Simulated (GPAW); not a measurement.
# HfS2: convergence and level of theory in optics

Aim: to see which settings the spectrum of HfS2 depends on, and what each costs.

Program: GPAW 26.7.0. Level of theory: DFT, PBE, plane-wave PAW (GPAW data sets), scalar-relativistic, RPA, optical limit. Results are calculated unless marked as measured.

## (1) Set-up

The structure is trigonal, space group P-3m1 (No. 164). The conventional cell has a = 3.640 Å, b = 3.640 Å, c = 6.056 Å, α = 90.00°, β = 90.00°, γ = 120.00°. Nearest to Hf lie 6 S at 2.54 Å. Nearest to S lie 3 Hf at 2.54 Å. Farther neighbours and most contacts between anions are not listed.

## (2) Ground state

First the ground state: is it a metal or has it a gap?

This step: DFT, PBE, plane-wave PAW (GPAW data sets), scalar-relativistic, ground state (GPAW 26.7.0).

gs.py

```python
from ase import Atoms
from ase.dft.bandgap import bandgap
from gpaw import GPAW, PW, FermiDirac

atoms = Atoms(['Hf', 'S', 'S'],
              cell=[[3.639664179986, 0.000000000000, 0.000000000000],
                    [-1.819832089993, 3.152041641112, 0.000000000000],
                    [0.000000000000, 0.000000000000, 6.055562470000]],
              scaled_positions=[[0.000000000000, 0.000000000000, 0.000000000000],
                                [0.333333333333, 0.666666666667, 0.236047950000],
                                [0.666666666667, 0.333333333333, 0.763952050000]],
              pbc=[True, True, True])
atoms.calc = GPAW(mode=PW(500), xc='PBE', kpts={'size': (7, 7, 4), 'gamma': True},
                  occupations=FermiDirac(0.05), maxiter=150, txt='gs.txt')
print('energy (eV)', atoms.get_potential_energy())
print('Fermi level (eV)', atoms.calc.get_fermi_level())
print('valence electrons', atoms.calc.get_number_of_electrons())
print('gap (eV)', bandgap(atoms.calc, output=None)[0])
print('direct gap (eV)', bandgap(atoms.calc, direct=True, output=None)[0])
atoms.calc.write('gs.gpw')
```

Run with:

```bash
$ OMP_NUM_THREADS=1 python gs.py
```

Numbers of over 12 decimals in the logs are rounded to 6 here.

Output:

```text
__  _  _
 | _ |_)|_||  |
 |__||  | ||/\| - 26.7.0

Versions:
  Python: 3.12.14
  ASE:    3.29.0
  Numpy:  2.5.5
  Scipy:  1.18.1
  Libxc:  7.0.0

Input parameters:
  mode=PW(ecut=500.0),
  kpts=MonkhorstPack(size=(7, 7, 4), gamma=True),
  maxiter=150,
  occupations=Occupations(name='fermi-dirac', width=0.05, fixmagmom=False),
  xc=XC(name='PBE')

Diagonalizing LCAO Hamiltonian
Converting LCAO to pw mode

            S

[...]
|         17 |        10.393 |     0.000 |
|         18 |        10.717 |     0.000 |

Gap: 1.240 eV
Transition (v -> c):
  (s=0, k=4, n=11, [0.14, 0.00, 0.00]) -> (s=0, k=21, n=12, [0.43, 0.00, 0.50])
Direct/indirect transitions are different
Direct gap: 1.923 eV
Transition at: (s=0, k=10, n=11, [0.29, 0.00, -0.25])

--- standard output ---
energy (eV) -20.414015
Fermi level (eV) 5.424705
valence electrons 24.0
gap (eV) 1.240293
direct gap (eV) 1.922978
[key lines of the parts left out:]
Converged in 9 steps
Free energy:     -20.414015
dipole moment: (-6.613667, -11.455207, -22.007236)  # |e|*Ang
```

It took 11 s on 1 thread of Arm Neoverse V2, shared host; peak memory 0.16 GiB.

This step gave:

```
energy                 : -20.41 eV
Fermi energy           : 5.425 eV
gap on the k-mesh      : 1.240 eV
direct gap on the mesh : 1.923 eV
electrons              : 24
```

There is a gap, 1.24 eV on this mesh (points off the mesh can give less), so no carriers' term is needed.

## (3) Bands for the response

The response needs many more empty bands than the density does.

This step: DFT, PBE, plane-wave PAW (GPAW data sets), scalar-relativistic, bands at fixed density (GPAW 26.7.0).

nscf.py

```python
from ase.dft.bandgap import bandgap
from gpaw import GPAW, FermiDirac

calc = GPAW('gs.gpw').fixed_density(kpts={'size': (10, 10, 5), 'gamma': True}, nbands=52, convergence={'bands': 46},
                                    occupations=FermiDirac(0.001), txt='nscf.txt')
print('gap (eV)', bandgap(calc, output=None)[0])
print('direct gap (eV)', bandgap(calc, direct=True, output=None)[0])
print('top band over the Fermi level (eV)', min(calc.get_eigenvalues(kpt=k)[45] for k in range(len(calc.get_ibz_k_points()))) - calc.get_fermi_level())
calc.write('full.gpw', mode='all')
```

Run with:

```bash
$ OMP_NUM_THREADS=1 python nscf.py
```

Output:

```text
Diagonalizing LCAO Hamiltonian
Converting LCAO to pw mode
convergence criteria:
- Maximum integral of absolute [eigenst]ate change: 4e-08 eV^2 / valence electron
maximum number of iterations: 150

SCF iterations
|iter     |      energy | eigst |  dens |
|iter:   1||             | +3.56 |       |
|iter:   2||             | +2.25 |       |
|iter:   3||             | +1.28 |       |
[...]
|iter:  11||             | -6.26 |       |
|iter:  12||             | -6.94 |       |
|iter:  13||             | -7.47c|       |
SCF steps: 13
  __  _  _
 | _ |_)|_||  |
 |__||  | ||/\| - 26.7.0

Versions:
  Python: 3.12.14
  ASE:    3.29.0
  Numpy:  2.5.5
  Scipy:  1.18.1
  Libxc:  7.0.0

Input parameters:
  mode=PW(ecut=500.0),
  convergence={'bands': 46},
  gpts=array([20, 20, 32]),
  kpts=MonkhorstPack(size=(10, 10, 5), gamma=True),
  maxiter=150,
  nbands=52,
  occupations=Occupations(name='fermi-dirac', width=0.001, fixmagmom=False),
  parallel={},
  xc=XC(name='PBE')

--- standard output ---
gap (eV) 1.213942
direct gap (eV) 1.956103
top band over the Fermi level (eV) 27.564679
```

Elapsed: 75 s, on 1 thread; peak memory 0.26 GiB.

Read-outs, printed or worked out from the files:

```
gap on the k-mesh      : 1.214 eV
direct gap on the mesh : 1.956 eV
```

## (4) Dielectric function, RPA

Local fields let the induced charge screen the field inside the cell, which as a rule lowers ε, most along directions where the density is uneven.

This step: DFT, PBE, plane-wave PAW (GPAW data sets), scalar-relativistic, RPA, optical limit (GPAW 26.7.0).

df.py

```python
from gpaw.response.df import DielectricFunction

df = DielectricFunction('full.gpw', frequencies={'type': 'nonlinear', 'domega0': 0.03, 'omega2': 8},
                        ecut=60,
                        eta=0.1,
                        nbands=46,
                        txt='df.txt')
for direction in ['x', 'z']:
    df.get_dielectric_function(xc='RPA', direction=direction, filename=f'df_{direction}.csv')
```

Run with:

```bash
$ OMP_NUM_THREADS=1 python df.py
```

Output:

```text
Using integrator: PointIntegrator
NonLinearFrequencyDescriptor(from 0.000 to 93.938 eV, 535 points)
Nonperiodic BCs:  [False False False]
Using integrator: PointIntegrator
NonLinearFrequencyDescriptor(from 0.000 to 93.938 eV, 535 points)
Nonperiodic BCs:  [False False False]

Calculating chi0 body with:
    Ground state adapter containing:
    Number of spins: 1
    Number of kpoints: 500
    Number of irreducible kpoints: 58
    Number of completely occupied states: 12
    Number of partially occupied states: 12

    Linear response parametrization:
    q_c: [0.0, 0.0, 0.0]
[...]
Calculating chi0 optical extensions with:
    Ground state adapter containing:
    Number of spins: 1
    Number of kpoints: 500
    Number of irreducible kpoints: 58
    Number of completely occupied states: 12
    Number of partially occupied states: 12

    Linear response parametrization:
    Number of frequency points: 535
    Planewave cutoff: 60.0
    Number of bands: 46
    Number of planewaves: 67
    Broadening (eta): 0.1
Integrating chi0 head and wings.

Symmetries of q_c:
    Direct symmetries (Uq -> q): 12
    Indirect symmetries (TUq -> q): 0
In total 12 allowed symmetries.

58 groups of equivalent kpoints. 88.4% reduction.

Integral kind: spectral function wings
```

It took 12 s on 1 thread; peak memory 0.34 GiB.

Numbers from this step:

| Item | Value |
| --- | --- |
| electronic dielectric constant ε∞, mean over x, y and z (by symmetry where fewer were run) | 7.138 |
| main peak of Im epsilon, first axis | 2.608 eV |

The Im ε has structure finer than the step of the table below, so its rows give means over 0.5 eV, whole bins alone (the curve runs from 0 to 21.9 eV). Peaks (eV: height): E ∥ x 2.62: 17.4, 3.43: 8.82, 6.28: 8.59; E ∥ z 2.55: 1.96, 3.47: 1.83, 6.02: 2.23, 9.82: 5.60, 13.95: 2.24.

Values under the direct gap are tails of Lorentzian lines. Im ε against photon energy; means over each step:

```
photon energy (eV)   E ∥ x   E ∥ z
               0.5  0.0733  0.0133
               1.0   0.189  0.0335
               1.5   0.515  0.0955
               2.0    3.55   0.714
               2.5    14.5    1.52
               3.0    7.10    1.04
               3.5    6.59    1.44
               4.0    2.77    1.05
               4.5    3.54    1.01
               5.0    4.43    1.28
               5.5    6.87    1.72
               6.0    7.21    1.86
               6.5    8.03    1.66
               7.0    6.87    2.04
               7.5    5.10    2.87
               8.0    4.37    3.55
               8.5    4.03    3.70
               9.0    3.55    3.83
               9.5    3.30    4.80
              10.0    2.99    5.09
              10.5    2.40    4.29
              11.0    1.55    4.15
              11.5    1.12    2.79
              12.0    1.23    2.15
              12.5    1.20    1.64
              13.0    1.30    1.63
              13.5    1.39    1.71
              14.0    1.41    2.16
              14.5    1.20    1.89
              15.0    1.20    1.70
              15.5    1.20    1.71
              16.0   0.990    1.40
              16.5   0.926    1.20
              17.0   0.764    1.23
              17.5   0.764    1.16
              18.0   0.650   0.990
              18.5   0.606   0.831
              19.0   0.522   0.751
              19.5   0.509   0.668
              20.0   0.443   0.527
              20.5   0.413   0.462
              21.0   0.393   0.375
              21.5   0.386   0.350
```

## (5) ALDA kernel

The adiabatic LDA kernel adds short-range exchange and correlation to the response; in crystals it binds no excitons.

This step: DFT, PBE, plane-wave PAW (GPAW data sets), scalar-relativistic, linear-response TDDFT with the ALDA kernel, optical limit (GPAW 26.7.0).

df.py, as its differences from that of step 4:

```diff
@@ -8,2 +8,2 @@
 for direction in ['x', 'z']:
-    df.get_dielectric_function(xc='RPA', direction=direction, filename=f'df_{direction}.csv')
+    df.get_dielectric_function(xc='ALDA', direction=direction, filename=f'df_{direction}.csv')
```

Run with:

```bash
$ OMP_NUM_THREADS=1 python df.py
```

Output:

```text
Using integrator: PointIntegrator
NonLinearFrequencyDescriptor(from 0.000 to 93.938 eV, 535 points)
Nonperiodic BCs:  [False False False]
Using integrator: PointIntegrator
NonLinearFrequencyDescriptor(from 0.000 to 93.938 eV, 535 points)
Nonperiodic BCs:  [False False False]

Calculating chi0 body with:
    Ground state adapter containing:
    Number of spins: 1
    Number of kpoints: 500
    Number of irreducible kpoints: 58
    Number of completely occupied states: 12
    Number of partially occupied states: 12

    Linear response parametrization:
    q_c: [0.0, 0.0, 0.0]
[...]
Calculating chi0 optical extensions with:
    Ground state adapter containing:
    Number of spins: 1
    Number of kpoints: 500
    Number of irreducible kpoints: 58
    Number of completely occupied states: 12
    Number of partially occupied states: 12

    Linear response parametrization:
    Number of frequency points: 535
    Planewave cutoff: 60.0
    Number of bands: 46
    Number of planewaves: 67
    Broadening (eta): 0.1
Integrating chi0 head and wings.

Symmetries of q_c:
    Direct symmetries (Uq -> q): 12
    Indirect symmetries (TUq -> q): 0
In total 12 allowed symmetries.

58 groups of equivalent kpoints. 88.4% reduction.

Integral kind: spectral function wings
```

It took 17 s on 1 thread; peak memory 0.96 GiB.

Read-outs, printed or worked out from the files:

```
electronic dielectric constant ε∞, mean over x, y and z (by symmetry where fewer were run) : 7.373
main peak of Im epsilon, first axis                                                        : 2.586 eV
```

The Im ε, E ∥ x has structure finer than the step of the table below, so its rows give means over 0.5 eV, whole bins alone (the curve runs from 0 to 21.9 eV). Peaks (eV: height): base run 2.62: 17.4, 3.43: 8.82, 6.28: 8.59; ALDA kernel 2.59: 18.0, 3.26: 8.38, 6.28: 9.11.

The runs together, line E ∥ x. Im ε, E ∥ x against photon energy; means over each step:

```
photon energy (eV)  base run  ALDA kernel
               0.5    0.0733       0.0764
               1.0     0.189        0.197
               1.5     0.515        0.543
               2.0      3.55         3.81
               2.5      14.5         15.2
               3.0      7.10         7.19
               3.5      6.59         6.19
               4.0      2.77         2.71
               4.5      3.54         3.66
               5.0      4.43         4.75
               5.5      6.87         7.56
               6.0      7.21         7.88
               6.5      8.03         8.36
               7.0      6.87         6.89
               7.5      5.10         5.01
               8.0      4.37         4.43
               8.5      4.03         4.10
               9.0      3.55         3.55
               9.5      3.30         3.31
              10.0      2.99         2.94
              10.5      2.40         2.36
              11.0      1.55         1.53
              11.5      1.12         1.16
              12.0      1.23         1.30
              12.5      1.20         1.31
              13.0      1.30         1.42
              13.5      1.39         1.51
              14.0      1.41         1.50
              14.5      1.20         1.29
              15.0      1.20         1.29
              15.5      1.20         1.27
              16.0     0.990         1.04
              16.5     0.926        0.943
              17.0     0.764        0.782
              17.5     0.764        0.768
              18.0     0.650        0.630
              18.5     0.606        0.551
              19.0     0.522        0.486
              19.5     0.509        0.477
              20.0     0.443        0.406
              20.5     0.413        0.382
              21.0     0.393        0.354
              21.5     0.386        0.338
```

ε∞ goes from 7.14 to 7.37 and the main peak goes from 2.61 to 2.59 eV, at about the same cost with the bands' step included (this step alone took 17 s, against 12 s).

## (6) Results

- electronic dielectric constant ε∞, mean over x, y and z (by symmetry where fewer were run) (RPA): 7.14
- main peak of Im epsilon, first axis: 2.61 eV

ε∞ moves in “ALDA kernel” (+3 %). On the mesh the gap is 1.21 eV and the least direct gap 1.96 eV, so on this mesh the band edges lie at different points. In the base spectrum excitons and phonon-assisted transitions are missing; PBE gaps are as a rule too small, which pulls the onset down and ε∞ up. Spin-orbit coupling is left out although heavy atoms are present. The sum runs over mesh points, so small or evenly spaced maxima can still be ripples of the mesh. The mesh misses the corner K of the hexagonal zone, so gaps read from it can be too wide where band edges lie there. In this version of GPAW the matrix elements of the optical limit are incomplete, which can lower ε − 1 by up to a tenth where first-row anions or d states rule, and shift it by more in d metals.

[Machine, clock and banner lines and Python warnings are left out of the logs.]

[Logs are printed without paths, hosts, clocks, repeated set-up lines and the standing remarks that a program may print on its own settings, such as how far it seeks lower states.]

[Hosts, paths, dates, database ids (printed as entryN), source tags and the programs' standing remarks are cut or masked in the printed files.]
